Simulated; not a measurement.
# Magnetic state of KCrF3 from several starts, part 2 of 2

Does KCrF3 prefer parallel or opposed moments?

Plane-wave spin-polarised DFT; first run at LDA with U = 2.8 eV on Cr d; each input names its own settings.

So far, largest site moment (μB): step 2 (order 1, typed as ferro +) 3.16; step 3 (order 2, typed as antiferro q=(1/2,1/2,1/2) +−) 3.14; step 4 (start 3: antiferro q=(0,1/2,1/2) +−) 3.14.

**5. Order 4, typed as antiferro q=(0,0,1/2) +−**

Level of this step: LDA with U = 2.8 eV on Cr d; plane-wave spin-polarised DFT, collinear, default PAW files, self-consistent single point.

The shells start from the occupation matrices of the lowest run so far, in the hope that the orders share one orbital state.

This order needs a doubled cell of 10 atoms.

This run holds the same structure in another cell (b 8.187 → 4.094 Å, c 6.158 → 9.201 Å, α 48.3 → 90.0°).

File input.yaml:

```yaml
crystal:
  lattice:
    - [4.09361, 0.0, 0.0]
    - [0.0, 4.09361, 0.0]
    - [0.0, 0.0, 9.201274]
  atoms:
    - { symbol: K, position: [0.5, 0.5, 0.25] }
    - { symbol: K, position: [0.5, 0.5, 0.75] }
    - { symbol: Cr, position: [0.0, 0.0, 0.0], spin: 3.0 }
    - { symbol: Cr, position: [0.0, 0.0, 0.5], spin: -3.0 }
    - { symbol: F, position: [0.0, 0.0, 0.25] }
    - { symbol: F, position: [0.0, 0.0, 0.75] }
    - { symbol: F, position: [0.0, 0.5, 0.0] }
    - { symbol: F, position: [0.0, 0.5, 0.5] }
    - { symbol: F, position: [0.5, 0.0, 0.0] }
    - { symbol: F, position: [0.5, 0.0, 0.5] }
magnetization:
  spin_polarized: true
kpoints:
  mp_grid: { grid: [6, 6, 3] }
hamiltonian:
  xc: lda
  hubbard:
    occupation_matrices:
      a1_more:
        matrix:
          - [0.9741, 0.0, 0.0, 0.0, 0.0]
          - [0.0, 0.9931, 0.0, 0.0, 0.0]
          - [0.0, 0.0, 0.9931, 0.0, 0.0]
          - [0.0, 0.0, 0.0, 0.16, 0.0]
          - [0.0, 0.0, 0.0, 0.0, 0.9896]
      a1_less:
        matrix:
          - [0.0816, 0.0, 0.0, 0.0, 0.0]
          - [0.0, 0.0412, 0.0, 0.0, 0.0]
          - [0.0, 0.0, 0.0412, 0.0, 0.0]
          - [0.0, 0.0, 0.0, 0.1154, 0.0]
          - [0.0, 0.0, 0.0, 0.0, 0.0547]
    sites:
      - { site: 2, l: d, u_eff: 2.8, starting_ns: [{ spin: up, occupation_matrix: a1_more }, { spin: down, occupation_matrix: a1_less }] }
      - { site: 3, l: d, u_eff: 2.8, starting_ns: [{ spin: up, occupation_matrix: a1_less }, { spin: down, occupation_matrix: a1_more }] }
    projectors: ortho-atomic
scf:
  occupations: { method: fermi_dirac, width: 0.05 }
  lower_state_search: "off"
checkpoint:
  write: ground.run
  compress: false
  write_wavefunctions: false
  write_every: 100000
```

On the command line:

```console
$ dft run input.yaml --threads 4 --pin off --max-ram 8192MiB --backend cpu --events-out ev --progress --plain --runs-dir out
```

Numbers of over 12 decimals in the logs are rounded to 6 here.

What it wrote:

```text
[...]
Crystal: 10 atoms, lattice volume = 154.192 Å³
Basis set: ecut = 420 eV, 3047 PW (Γ)
Bands: 57, of which v1, the nominal top of the filled ones, is band 44 counted from 1 (43 counted from 0)
Symmetry: 16 space group operations
[...]
k-points: 20 of 108
[...]
Starting moments: Σ|m| = 6 μB on 2 of 10 sites
[...]
Free energy (F): -14405.820521 eV
[...]
Internal energy: -14405.820492 eV  (E = F + TS)
E sigma→0 (E₀):  -14405.820506 eV
Entropy (-TS):   -0.000029 eV (-0.003 meV/atom)
Fermi energy:    6.247080 eV
[...]
--- Specified on-site occupations, and those of the state reported ---
  electrons in the specified blocks: 8.8880 specified, 8.8836 found
[...]
Occupation matrices written to <dir>
[key lines of the parts left out:]
SCF converged after 13 iterations
Magnetization: 0.0000 μB (44.0000 up, 44.0000 down)
```

It took 4.8 s on 4 threads of Arm Neoverse V1, shared host; peak memory 0.73 GiB; 18 s of CPU time.

The run ends antiferromagnetic, with moments up to 3.15 μB, 1.75 meV an atom below the first run in free energy.

**6. Order 5, typed as antiferro q=(1/2,1/2,0) +−**

The shells start from the occupation matrices of the lowest run so far, in the hope that the orders share one orbital state.

The cell is doubled to 10 atoms to hold this order.

This run holds the same structure in another cell (a 4.094 → 8.187 Å, b 4.094 → 5.789 Å, c 9.201 → 4.601 Å, γ 90.0 → 45.0°).

input.yaml, the sections that differ from step 5:

```yaml
crystal:
  lattice:
    - [8.18722, 0.0, 0.0]
    - [4.09361, 4.09361, 0.0]
    - [0.0, 0.0, 4.600637]
  atoms:
    - { symbol: K, position: [0.0, 0.5, 0.5] }
    - { symbol: K, position: [0.5, 0.5, 0.5] }
    - { symbol: Cr, position: [0.0, 0.0, 0.0], spin: 3.0 }
    - { symbol: Cr, position: [0.5, 0.0, 0.0], spin: -3.0 }
    - { symbol: F, position: [0.0, 0.0, 0.5] }
    - { symbol: F, position: [0.5, 0.0, 0.5] }
    - { symbol: F, position: [0.75, 0.5, 0.0] }
    - { symbol: F, position: [0.25, 0.5, 0.0] }
    - { symbol: F, position: [0.25, 0.0, 0.0] }
    - { symbol: F, position: [0.75, 0.0, 0.0] }
kpoints:
  mp_grid: { grid: [3, 6, 6] }
# magnetization, hamiltonian, scf, checkpoint: as in step 5
```

What it wrote:

```text
[...]
Crystal: 10 atoms, lattice volume = 154.192 Å³
Basis set: ecut = 420 eV, 3027 PW (Γ)
Bands: 57, of which v1, the nominal top of the filled ones, is band 44 counted from 1 (43 counted from 0)
Symmetry: 16 space group operations
[...]
k-points: 24 of 108
[...]
Starting moments: Σ|m| = 6 μB on 2 of 10 sites
[...]
Free energy (F): -14405.798298 eV
[...]
Internal energy: -14405.798295 eV  (E = F + TS)
E sigma→0 (E₀):  -14405.798297 eV
Entropy (-TS):   -0.000003 eV (-0.000 meV/atom)
Fermi energy:    6.775803 eV
[...]
--- Specified on-site occupations, and those of the state reported ---
  electrons in the specified blocks: 8.8880 specified, 8.8835 found
[...]
Occupation matrices written to <dir>
[key lines of the parts left out:]
SCF converged after 12 iterations
Magnetization: 0.0000 μB (44.0000 up, 44.0000 down)
```

Elapsed: 4.7 s, on 4 threads; peak memory 0.79 GiB; 18 s of CPU time.

The run ends antiferromagnetic, with moments up to 3.14 μB, 0.469 meV an atom above the first run in free energy.

**7. Run 6 (antiferro q=(0,1/2,0) +−)**

To compare like with like, the orbital state of the lowest run so far is carried over.

This order needs a doubled cell of 10 atoms.

This run holds the same structure in another cell (a 8.187 → 4.094 Å, b 5.789 → 8.187 Å, γ 45.0 → 90.0°).

input.yaml, the sections that differ from step 6:

```yaml
crystal:
  lattice:
    - [4.09361, 0.0, 0.0]
    - [0.0, 8.18722, 0.0]
    - [0.0, 0.0, 4.600637]
  atoms:
    - { symbol: K, position: [0.5, 0.25, 0.5] }
    - { symbol: K, position: [0.5, 0.75, 0.5] }
    - { symbol: Cr, position: [0.0, 0.0, 0.0], spin: 3.0 }
    - { symbol: Cr, position: [0.0, 0.5, 0.0], spin: -3.0 }
    - { symbol: F, position: [0.0, 0.0, 0.5] }
    - { symbol: F, position: [0.0, 0.5, 0.5] }
    - { symbol: F, position: [0.0, 0.25, 0.0] }
    - { symbol: F, position: [0.0, 0.75, 0.0] }
    - { symbol: F, position: [0.5, 0.0, 0.0] }
    - { symbol: F, position: [0.5, 0.5, 0.0] }
kpoints:
  mp_grid: { grid: [6, 3, 6] }
# magnetization, hamiltonian, scf, checkpoint: as in step 6
```

What it wrote:

```text
[...]
Crystal: 10 atoms, lattice volume = 154.192 Å³
Basis set: ecut = 420 eV, 3021 PW (Γ)
Bands: 57, of which v1, the nominal top of the filled ones, is band 44 counted from 1 (43 counted from 0)
Symmetry: 8 space group operations
[...]
k-points: 32 of 108
[...]
Starting moments: Σ|m| = 6 μB on 2 of 10 sites
[...]
Free energy (F): -14405.801784 eV
[...]
Internal energy: -14405.801620 eV  (E = F + TS)
E sigma→0 (E₀):  -14405.801702 eV
Entropy (-TS):   -0.000163 eV (-0.016 meV/atom)
Fermi energy:    6.663826 eV
[...]
--- Specified on-site occupations, and those of the state reported ---
  electrons in the specified blocks: 8.8880 specified, 8.8831 found
[...]
Occupation matrices written to <dir>
[key lines of the parts left out:]
SCF converged after 14 iterations
Magnetization: 0.0000 μB (44.0000 up, 44.0000 down)
```

Elapsed: 7.7 s, on 4 threads; peak memory 0.85 GiB; 30 s of CPU time.

The run ends antiferromagnetic, with moments up to 3.15 μB, 0.120 meV an atom above the first run in free energy.

**8. Order 7, typed as ferro +**

The same order again, its shells started from the orbital state of the lowest run.

File input.yaml:

```yaml
crystal:
  lattice:
    - [4.09361, 0.0, 0.0]
    - [0.0, 4.09361, 0.0]
    - [0.0, 0.0, 4.600637]
  atoms:
    - { symbol: K, position: [0.5, 0.5, 0.5] }
    - { symbol: Cr, position: [0.0, 0.0, 0.0], spin: 3.0 }
    - { symbol: F, position: [0.0, 0.0, 0.5] }
    - { symbol: F, position: [0.0, 0.5, 0.0] }
    - { symbol: F, position: [0.5, 0.0, 0.0] }
magnetization:
  spin_polarized: true
kpoints:
  mp_grid: { grid: [6, 6, 6] }
hamiltonian:
  xc: lda
  hubbard:
    occupation_matrices:
      a1_more:
        matrix:
          - [0.9741, 0.0, 0.0, 0.0, 0.0]
          - [0.0, 0.9931, 0.0, 0.0, 0.0]
          - [0.0, 0.0, 0.9931, 0.0, 0.0]
          - [0.0, 0.0, 0.0, 0.16, 0.0]
          - [0.0, 0.0, 0.0, 0.0, 0.9896]
      a1_less:
        matrix:
          - [0.0816, 0.0, 0.0, 0.0, 0.0]
          - [0.0, 0.0412, 0.0, 0.0, 0.0]
          - [0.0, 0.0, 0.0412, 0.0, 0.0]
          - [0.0, 0.0, 0.0, 0.1154, 0.0]
          - [0.0, 0.0, 0.0, 0.0, 0.0547]
    sites:
      - { site: 1, l: d, u_eff: 2.8, starting_ns: [{ spin: up, occupation_matrix: a1_more }, { spin: down, occupation_matrix: a1_less }] }
    projectors: ortho-atomic
scf:
  occupations: { method: fermi_dirac, width: 0.05 }
  lower_state_search: "off"
checkpoint:
  write: ground.run
  compress: false
  write_wavefunctions: false
  write_every: 100000
```

What it wrote:

```text
[...]
Crystal: 5 atoms, lattice volume = 77.096 Å³
Basis set: ecut = 420 eV, 1511 PW (Γ)
Bands: 29, of which v1, the nominal top of the filled ones, is band 22 counted from 1 (21 counted from 0)
Symmetry: 16 space group operations
[...]
k-points: 40 of 216
[...]
Starting moments: Σ|m| = 3 μB on 1 of 5 sites
[...]
Free energy (F): -7202.901492 eV
[...]
Internal energy: -7202.899662 eV  (E = F + TS)
E sigma→0 (E₀):  -7202.900577 eV
Entropy (-TS):   -0.001830 eV (-0.366 meV/atom)
Fermi energy:    6.560903 eV
[...]
--- Specified on-site occupations, and those of the state reported ---
  electrons in the specified blocks: 4.4440 specified, 4.4421 found
[...]
Occupation matrices written to <dir>
[key lines of the parts left out:]
SCF converged after 12 iterations
Magnetization: 4.0000 μB (24.0000 up, 20.0000 down)
```

Run time: 3.8 s. Hardware: 4 threads; peak memory 0.52 GiB; 14 s of CPU time.

The run ends ferromagnetic, with moments up to 3.16 μB.

It ends on the same state as the earlier run of this order.

**9. Energies of the orders**

Lowest of the starts tried; no proof of the ground state. Ranking, by row:

```csv
typed order,final state,order kept,energy over the lowest (meV an atom),energy (meV a magnetic atom),largest moment (μB),net moment (μB a cell),atoms
"antiferro q=(1/2,1/2,1/2) +-",antiferromagnetic,yes,0,0,3.136,0,10
"antiferro q=(0,1/2,1/2) +-",antiferromagnetic,yes,0.161,0.804,3.142,0,10
"antiferro q=(0,0,1/2) +-",antiferromagnetic,yes,0.583,2.915,3.147,0,10
ferro +,ferromagnetic,yes,2.337,11.68,3.159,4,5
"antiferro q=(0,1/2,0) +-",antiferromagnetic,yes,2.457,12.28,3.151,0,10
"antiferro q=(1/2,1/2,0) +-",antiferromagnetic,yes,2.805,14.03,3.144,0,10
```

**10. Check by the couplings**

Couplings from a run on the lowest state (constrained moments), for some of the shells:

```csv
pair,distance (Å),mean J (meV),range within the shell (meV)
Cr–Cr,4.09,-0.109,0
Cr–Cr,4.60,-3.18,0
Cr–Cr,5.79,-0.00321,0
Cr–Cr,6.16,0.0626,0
Cr–Cr,7.39,-0.00135,0
Cr–Cr,8.19,0.0698,0
Cr–Cr,9.15,-9.6e-4,0
Cr–Cr,9.20,0.0335,0
```

With E = −Σ J e·e over ordered pairs, summed pair by pair out to 10.87 Å, the orders cost (meV a magnetic atom):

```csv
typed order,self-consistent,from the couplings
"antiferro q=(1/2,1/2,1/2) +-",0.0,0.0
"antiferro q=(0,1/2,1/2) +-",0.8,1.0
"antiferro q=(0,0,1/2) +-",2.9,1.9
ferro +,11.7,13.7
"antiferro q=(0,1/2,0) +-",12.3,13.7
"antiferro q=(1/2,1/2,0) +-",14.0,13.7
```

**11. Results**

| Property | Result |
| --- | --- |
| lowest state found | antiferromagnetic (typed antiferro q=(1/2,1/2,1/2) +−) |
| largest site moment in that state | 3.14 μB |
| net moment a cell in that state | 0 μB |
| next state | antiferromagnetic, 0.804 meV a magnetic atom higher |

**Reading.** Of the runs that finished, the antiferromagnetic state from the start «antiferro q=(1/2,1/2,1/2) +−» lies lowest, with moments up to 3.14 μB, 0.80 meV a magnetic atom below the next, another antiferromagnetic state. The two lowest states lie so close that the mesh, the functional or spin–orbit coupling could swap them. The moments on Cr change by no more than 1 % between the orders, so they keep their size. The couplings rank the orders otherwise than the self-consistent runs; why was not tested.

To bear in mind: Only the starts of this study were tried; further patterns, canted and longer-period orders are not in the ranking. The cell is a computed entry of a database, at its computed volume; whether it is the phase that this substance takes at low temperature was not checked, so the results belong to this structure alone. The program's own search for lower states was off in the run that this rests on.

[Logs and program files are shortened in this print: banners, set-up blocks, solver, clock and traceback lines can be left out without a mark of their own.]

[Logs are printed without paths, hosts, clocks, repeated set-up lines and the standing remarks that a program may print on its own settings, such as how far it seeks lower states.]

[Hosts, paths, dates, database ids (printed as entryN), source tags and the programs' standing remarks are cut or masked in the printed files.]

[Where a cell is said to come from a database of computed structures, the database is the Materials Project.]
